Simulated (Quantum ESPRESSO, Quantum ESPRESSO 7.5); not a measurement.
# Ag: work function by face

Aim: the work function of the low-index faces of Ag, their order, and how far the functional matters.

Program: Quantum ESPRESSO 7.5. Level of theory: plane-wave DFT, PBE, PseudoDojo norm-conserving pseudopotentials (geometry by pw.x at PBE, GBRV ultrasoft). Results are calculated unless marked as measured.

**Measured values to reproduce.**

For Ag (clean single-crystal faces), “Anisotropic work function of elemental crystals” (2019, arxiv:1902.07811) quotes earlier work: work function of (111) (clean (111) face) 4.53 eV; work function of (100) (clean (100) face) 4.36 eV; work function of (110) (clean (110) face) 4.1 eV.

## 1. The starting structure

The cell holds 5 atoms: 5 Ag. Cell: a = 2.892 Å, b = 2.892 Å, c = 25.445 Å, α = 90.0°, β = 90.0°, γ = 60.0°. It derives from Ag. Vacuum lies along c.

## 2. Relaxation with pw.x of (111), PBE

BFGS moves the free atoms until their forces fall under forc_conv_thr; those flagged 0 0 0 are held.

Input file 111.relax.in:

```
&control
  prefix = '111.relax'
  outdir = './out'
  pseudo_dir = './pseudo'
  nstep = 40
  forc_conv_thr = 0.001
  calculation = 'relax'
/
&system
  ibrav = 0
  nat = 5
  ntyp = 1
  ecutwfc = 40
  ecutrho = 200
  occupations = 'smearing'
  smearing = 'mv'
  degauss = 0.02
/
&electrons
  conv_thr = 1e-07
  mixing_beta = 0.4
  electron_maxstep = 120
  mixing_mode = 'local-TF'
/
&ions
/
ATOMIC_SPECIES
  Ag  107.8682  ag_pbe_v1.4.uspp.F.UPF
CELL_PARAMETERS angstrom
  2.89206673505298 0.00000000000000 0.00000000000000
  1.44603336752649 2.50460326199580 0.00000000000000
  0.00000000000000 0.00000000000000 25.44545040394228
ATOMIC_POSITIONS crystal
  Ag  0.666666666700 0.666666666700 0.314398050457
  Ag  0.000000000000 0.000000000000 0.407199025229
  Ag  0.333333333300 0.333333333300 0.500000000000 0 0 0
  Ag  0.666666666700 0.666666666700 0.592800974771
  Ag  0.000000000000 0.000000000000 0.685601949543
K_POINTS automatic
  12 12 1 0 0 0
```

Launch:

```bash
$ OMP_NUM_THREADS=1 mpirun -n 4 pw.x -nk 4 -in 111.relax.in > 111.relax.out
```

The program printed:

```text
Program PWSCF v.7.5 starts
[citation notice left out]

     Parallel version (MPI & OpenMP), running on       4 processor cores
     Number of MPI processes:                 4
     Threads/MPI process:                     1

     MPI processes distributed on     1 nodes
[...]
Current dimensions of program PWSCF are:
     Max number of different atomic species (ntypx) = 10
     Max number of k-points (npk) =  40000
     Max angular momentum in pseudopotentials (lmaxx) =  4
     Message from routine setup:
     using ibrav=0 with symmetry is DISCOURAGED, use correct ibrav instead

     K-points division:     npool     =       4
     Subspace diagonalization in iterative solution of the eigenvalue problem:
     a serial algorithm will be used

     G-vector sticks info
     --------------------
     sticks:   dense  smooth     PW     G-vecs:    dense   smooth      PW
     Sum         421     313    109                59581    42109    7911

     Using Slab Decomposition

     bravais-lattice index     =            0
     lattice parameter (alat)  =       5.4652  a.u.
     unit-cell volume          =    1243.8099 (a.u.)^3
     number of atoms/cell      =            5
     number of atomic types    =            1
     number of electrons       =        95.00
     number of Kohn-Sham states=           58
     kinetic-energy cutoff     =      40.0000  Ry
     charge density cutoff     =     200.0000  Ry
     scf convergence threshold =      1.0E-07
     mixing beta               =       0.4000
     number of iterations used =            8  local-TF  mixing
     energy convergence thresh.=      1.0E-04
     force convergence thresh. =      1.0E-03
     Exchange-correlation=  SLA  PW   PBX  PBC
                           (   1   4   3   4   0   0   0)
     nstep                     =           40

     celldm(1)=   5.465214  celldm(2)=   0.000000  celldm(3)=   0.000000
     celldm(4)=   0.000000  celldm(5)=   0.000000  celldm(6)=   0.000000

     crystal axes: (cart. coord. in units of alat)
               a(1) = (   1.000000   0.000000   0.000000 )
               a(2) = (   0.500000   0.866025   0.000000 )
               a(3) = (   0.000000   0.000000   8.798362 )

     reciprocal axes: (cart. coord. in units 2 pi/alat)
               b(1) = (  1.000000 -0.577350  0.000000 )
               b(2) = (  0.000000  1.154701  0.000000 )
               b(3) = (  0.000000  0.000000  0.113658 )

     PseudoPot. # 1 for Ag read from file:
     ./pseudo/ag_pbe_v1.4.uspp.F.UPF
     Pseudo is Ultrasoft + core correction, Zval = 19.0
     Generated by new atomic code, or converted to UPF format
     Using radial grid of  887 points,  6 beta functions with:
                l(1) =   0
                l(2) =   0
                l(3) =   1
                l(4) =   1
                l(5) =   2
                l(6) =   2
     Q(r) pseudized with  6 coefficients,  rinner =    1.300   1.300   1.300
                                                       1.300   1.300

     atomic species   valence    mass     pseudopotential
     Ag               19.00   107.86820     Ag( 1.00)

     12 Sym. Ops., with inversion, found ( 6 have fractional translation)

   Cartesian axes

     site n.     atom                  positions (alat units)
         1        Ag     tau(   1) = (   1.0000000   0.5773503   2.7661879  )
         2        Ag     tau(   2) = (   0.0000000   0.0000000   3.5826845  )
         3        Ag     tau(   3) = (   0.5000000   0.2886751   4.3991811  )
         4        Ag     tau(   4) = (   1.0000000   0.5773503   5.2156776  )
         5        Ag     tau(   5) = (   0.0000000   0.0000000   6.0321742  )

     number of k points=    19  Marzari-Vanderbilt smearing, width (Ry)=  0.0200
                       cart. coord. in units 2pi/alat
        k(    1) = (   0.0000000   0.0000000   0.0000000), wk =   0.0138889
        k(    2) = (   0.0000000   0.0962250   0.0000000), wk =   0.0833333
        k(    3) = (   0.0000000   0.1924501   0.0000000), wk =   0.0833333
        k(    4) = (   0.0000000   0.2886751   0.0000000), wk =   0.0833333
        k(    5) = (   0.0000000   0.3849002   0.0000000), wk =   0.0833333
        k(    6) = (   0.0000000   0.4811252   0.0000000), wk =   0.0833333
        k(    7) = (   0.0000000  -0.5773503   0.0000000), wk =   0.0416667
        k(    8) = (   0.0833333   0.1443376   0.0000000), wk =   0.0833333
        k(    9) = (   0.0833333   0.2405626   0.0000000), wk =   0.1666667
        k(   10) = (   0.0833333   0.3367877   0.0000000), wk =   0.1666667
[...]
k(   19) = (   0.3333333  -0.5773503   0.0000000), wk =   0.0277778

     Dense  grid:    59581 G-vectors     FFT dimensions: (  27,  27, 225)

     Smooth grid:    42109 G-vectors     FFT dimensions: (  24,  24, 200)

     Estimated max dynamical RAM per process >     118.26 MB

     Estimated total dynamical RAM >     429.39 MB

     Initial potential from superposition of free atoms

     starting charge      92.4998, renormalised to      95.0000

     negative rho (up, down):  2.879E-03 0.000E+00
     Starting wfcs are   65 randomized atomic wfcs

     total cpu time spent up to now is        1.2 secs

     per-process dynamical memory:    67.7 Mb

     Self-consistent Calculation

     iteration #  1     ecut=    40.00 Ry     beta= 0.40
     Davidson diagonalization with overlap
     ethr =  1.00E-02,  avg # of iterations =  6.2

     negative rho (up, down):  2.796E-02 0.000E+00

     total cpu time spent up to now is        4.6 secs

     total energy              =   -1478.07996002 Ry
     estimated scf accuracy    <       7.72966539 Ry

     iteration #  2     ecut=    40.00 Ry     beta= 0.40
[...]
negative rho (up, down):  4.486E-02 0.000E+00

[...]
total energy              =   -1477.81027628 Ry
     estimated scf accuracy    <       1.63158395 Ry

     iteration #  3     ecut=    40.00 Ry     beta= 0.40
[...]
negative rho (up, down):  4.383E-02 0.000E+00

[...]
total energy              =   -1478.05887198 Ry
     estimated scf accuracy    <       0.02555274 Ry

     iteration #  4     ecut=    40.00 Ry     beta= 0.40
[...]
negative rho (up, down):  3.989E-02 0.000E+00

[...]
total energy              =   -1478.05608960 Ry
     estimated scf accuracy    <       0.01573692 Ry

     iteration #  5     ecut=    40.00 Ry     beta= 0.40
[...]
negative rho (up, down):  3.675E-02 0.000E+00

[...]
iteration # 10     ecut=    40.00 Ry     beta= 0.40
[...]
negative rho (up, down):  2.274E-03 0.000E+00

[...]
End of self-consistent calculation

[...]
the Fermi energy is     5.6428 ev

!    total energy              =   -1478.05238976 Ry
     estimated scf accuracy    <          3.1E-10 Ry
     smearing contrib. (-TS)   =       0.00006183 Ry
     internal energy E=F+TS    =   -1478.05245159 Ry

     The total energy is F=E-TS. E is the sum of the following terms:
     one-electron contribution =  -10969.41260726 Ry
     hartree contribution      =    5492.97552072 Ry
     xc contribution           =    -144.87288480 Ry
     ewald contribution        =    4143.25751974 Ry

     convergence has been achieved in  10 iterations

     negative rho (up, down):  2.274E-03 0.000E+00

     Forces acting on atoms (cartesian axes, Ry/au):

     atom    1 type  1   force =     0.00000000    0.00000000   -0.00565220
     atom    2 type  1   force =     0.00000000   -0.00000000    0.00060454
     atom    3 type  1   force =     0.00000000    0.00000000    0.00000000
     atom    4 type  1   force =     0.00000000    0.00000000   -0.00060454
     atom    5 type  1   force =     0.00000000    0.00000000    0.00565220

     Total force =     0.008039     Total SCF correction =     0.000193
     Energy error            =      8.9E-05 Ry
     Gradient error          =      5.7E-03 Ry/Bohr

     number of scf cycles    =   3
     number of bfgs steps    =   2

     energy             old  =   -1478.0523007854 Ry
     energy             new  =   -1478.0523897602 Ry

     CASE: energy            _new < energy            _old

     new trust radius        =       0.0109702892 bohr
     new conv_thr            =       0.0000000010 Ry

ATOMIC_POSITIONS (crystal)
Ag               0.6666666667        0.6666666667        0.3138795413
Ag               0.0000000000       -0.0000000000        0.4073031908
Ag               0.3333333333        0.3333333333        0.5000000000    0   0   0
Ag               0.6666666667        0.6666666667        0.5926968092
Ag               0.0000000000       -0.0000000000        0.6861204587

[...]
NEW-OLD atomic charge density approx. for the potential

     negative rho (up, down):  2.234E-03 0.000E+00

     total cpu time spent up to now is       81.9 secs

     per-process dynamical memory:    74.1 Mb

[...]
!    total energy              =   -1478.05250639 Ry
[...]
Total force =     0.007045     Total SCF correction =     0.000345
[...]
number of bfgs steps    =   3
[...]
energy             new  =   -1478.0525063916 Ry
[...]
new trust radius        =       0.0164554337 bohr
[...]
!    total energy              =   -1478.05265152 Ry
[...]
Total force =     0.005961     Total SCF correction =     0.000055
[...]
number of bfgs steps    =   4
[...]
energy             new  =   -1478.0526515215 Ry
[...]
new trust radius        =       0.0246831506 bohr
[...]
!    total energy              =   -1478.05297718 Ry
[...]
Total force =     0.006224     Total SCF correction =     0.000093
[...]
number of bfgs steps    =   6
[...]
energy             new  =   -1478.0529771844 Ry
[...]
new trust radius        =       0.0394799698 bohr
[...]
Self-consistent Calculation

     iteration #  1     ecut=    40.00 Ry     beta= 0.40
     Davidson diagonalization with overlap
     ethr =  1.00E-06,  avg # of iterations =  7.2

     negative rho (up, down):  2.490E-03 0.000E+00

     total cpu time spent up to now is      203.6 secs

     total energy              =   -1478.05345009 Ry
     estimated scf accuracy    <       0.00957569 Ry

[...]
iteration # 11     ecut=    40.00 Ry     beta= 0.40
[...]
negative rho (up, down):  2.133E-03 0.000E+00

[...]
End of self-consistent calculation

          k = 0.0000 0.0000 0.0000 (  5425 PWs)   bands (ev):

   -86.3281 -86.3276 -86.2500 -86.0920 -86.0920 -49.8346 -49.8002 -49.7438
   -49.7438 -49.7430 -49.7430 -49.7101 -49.6514 -49.6514 -49.5413 -49.5412
   -49.5144 -49.5144 -49.5144 -49.5144  -1.7862  -1.1041  -0.6322  -0.4085
    -0.4046   0.8612   0.8810   0.9236   0.9236   1.0265   1.0265   1.0279
     1.0279   1.2556   1.2556   1.2764   1.2764   1.4380   1.9328   1.9328
     1.9950   1.9950   2.2573   2.2573   2.4690   2.4690   2.6511   2.6511
     2.8575   4.8908   5.7645   9.1836   9.6979  10.0271  11.4298  11.6498
    13.9060  13.9775

          k = 0.0000 0.0962 0.0000 (  5401 PWs)   bands (ev):

   -86.3273 -86.3269 -86.2493 -86.0912 -86.0912 -49.8322 -49.7995 -49.7524
   -49.7518 -49.7460 -49.7451 -49.7092 -49.6590 -49.6533 -49.5404 -49.5403
   -49.5225 -49.5224 -49.5165 -49.5164  -1.5974  -0.9230  -0.5027  -0.2698
    -0.2487   0.7640   0.8441   0.8760   0.9853   1.0140   1.0556   1.0994
     1.1252   1.1511   1.2362   1.3398   1.3409   1.3718   1.8593   1.8686
     1.9279   2.0134   2.0994   2.2543   2.3286   2.4581   2.4681   2.6575
     3.3673   5.1804   6.1734   9.3368   9.8653  10.1535  11.5831  11.8033
    14.0694  14.1283

          k = 0.0000 0.1925 0.0000 (  5383 PWs)   bands (ev):

   -86.3252 -86.3248 -86.2473 -86.0891 -86.0891 -49.8259 -49.7981 -49.7759
   -49.7741 -49.7517 -49.7508 -49.7090 -49.6799 -49.6587 -49.5446 -49.5445
   -49.5383 -49.5382 -49.5221 -49.5220  -1.0846  -0.4714  -0.2080   0.0249
     0.1407   0.5440   0.6957   0.7424   0.8750   1.0127   1.0963   1.2062
     1.2284   1.3071   1.3189   1.3970   1.4639   1.5317   1.6395   1.7399
     1.8153   1.9016   2.0229   2.1337   2.2427   2.4640   2.6730   2.7634
     4.0513   5.8784   7.1705   9.7909  10.3683  10.5500  12.0537  12.2660
    14.5513  14.5855

          k = 0.0000 0.2887 0.0000 (  5334 PWs)   bands (ev):

   -86.3222 -86.3220 -86.2445 -86.0863 -86.0863 -49.8211 -49.8054 -49.8022
   -49.7959 -49.7596 -49.7585 -49.7111 -49.7063 -49.6661 -49.5745 -49.5745
   -49.5354 -49.5353 -49.5297 -49.5296  -0.5198  -0.1948  -0.0887   0.1382
     0.1937   0.4003   0.5194   0.7436   0.8253   1.0522   1.1284   1.2537
     1.3131   1.5103   1.5679   1.6446   1.6794   1.7568   1.7940   1.8609
     2.0109   2.0756   2.1494   2.2531   2.2593   2.4607   2.6917   3.3203
     4.8609   6.7943   8.4667  10.5363  11.2031  11.2656  12.8499  13.0400
    15.2366  15.2908

          k = 0.0000 0.3849 0.0000 (  5320 PWs)   bands (ev):

   -86.3193 -86.3191 -86.2418 -86.0835 -86.0835 -49.8426 -49.8354 -49.8051
   -49.7944 -49.7676 -49.7662 -49.7318 -49.7129 -49.6734 -49.6045 -49.6044
   -49.5372 -49.5372 -49.5326 -49.5325  -0.3972  -0.3216  -0.1719  -0.1453
     0.0845   0.2059   0.2698   0.7436   0.8873   1.0121   1.1689   1.3281
     1.4865   1.5274   1.8339   1.9284   2.1525   2.1726   2.2459   2.3003
     2.4219   2.4348   2.4994   2.5596   2.7032   2.7224   3.1482   4.2838
     5.8994   7.8761   9.8787  11.5320  12.1483  12.3154  12.5092  13.1289
    13.9423  14.1304

          k = 0.0000 0.4811 0.0000 (  5272 PWs)   bands (ev):

   -86.3171 -86.3170 -86.2398 -86.0814 -86.0814 -49.8642 -49.8574 -49.8085
   -49.7876 -49.7732 -49.7717 -49.7464 -49.7160 -49.6787 -49.6260 -49.6260
   -49.5427 -49.5426 -49.5304 -49.5304  -0.5231  -0.4579  -0.3541  -0.2962
    -0.0481   0.0353   0.1090   0.6475   0.8155   0.8854   1.0865   1.4753
     1.5808   1.6939   1.9562   2.1632   2.3138   2.3727   2.5594   2.6100
     2.6268   2.6727   2.7811   2.8508   2.8670   4.2864   4.8110   5.7209
     7.0847   8.6301   9.9597  10.4829  11.1364  11.9399  13.0480  13.1487
    13.6749  13.9990

[...]
k = 0.0833 0.2406 0.0000 (  5328 PWs)   ba
[key lines of the parts left out:]
total energy              =   -1478.05307640 Ry
the Fermi energy is     5.6227 ev
convergence has been achieved in  11 iterations
```

Run time: 5.8 min. Hardware: 4 MPI ranks of Arm Neoverse V2, shared host; peak memory 0.59 GiB.

Relaxation path:

```tsv
step	energy less that of the first step (eV)	largest force (eV/Å)
1	0.0000	0.1709
2	-0.0012	0.1529
3	-0.0024	0.1453
4	-0.0040	0.1279
5	-0.0060	0.1028
6	-0.0083	0.0708
7	-0.0104	0.1094
8	-0.0118	0.1354
9	-0.0128	0.1348
10	-0.0143	0.1157
11	-0.0164	0.0515
12	-0.0169	0.0163
```

The atoms that moved most (Å):

```tsv
atom	dx	dy	dz	length
Ag1	0.000	0.000	-0.121	0.121
Ag5	0.000	0.000	0.121	0.121
Ag4	0.000	0.000	0.044	0.044
Ag2	0.000	0.000	-0.044	0.044
```

The relaxed structure:

```xyz
5
Lattice="2.8921 0.0000 0.0000 1.4460 2.5046 0.0000 0.0000 0.0000 25.4455" Properties=species:S:1:pos:R:3
Ag    2.8921    1.6697    7.8791
Ag    0.0000    0.0000   10.3170
Ag    1.4460    0.8349   12.7227
Ag    2.8921    1.6697   15.1285
Ag    0.0000    0.0000   17.5664
```

The relaxation lowers the energy by 3 meV an atom. On the free atoms the largest force ends at 0.016 eV/Å.

Numbers from this step:

| Item | Value |
| --- | --- |
| free energy | -20109.9417 eV |
| Fermi energy | 5.610 eV |

(Part 1 of 5 ends here.)

[Logs are printed without paths, hosts, clocks, repeated set-up lines and the standing remarks that a program may print on its own settings, such as how far it seeks lower states.]

[Hosts, paths, dates, database ids (printed as entryN), source tags and the programs' standing remarks are cut or masked in the printed files.]

[Maps of the electrostatic potential energy from the unnamed code leave out the sawtooth potential of an applied field or a dipole correction, so their vacuum need not be flat; planar profiles and work functions include it.]
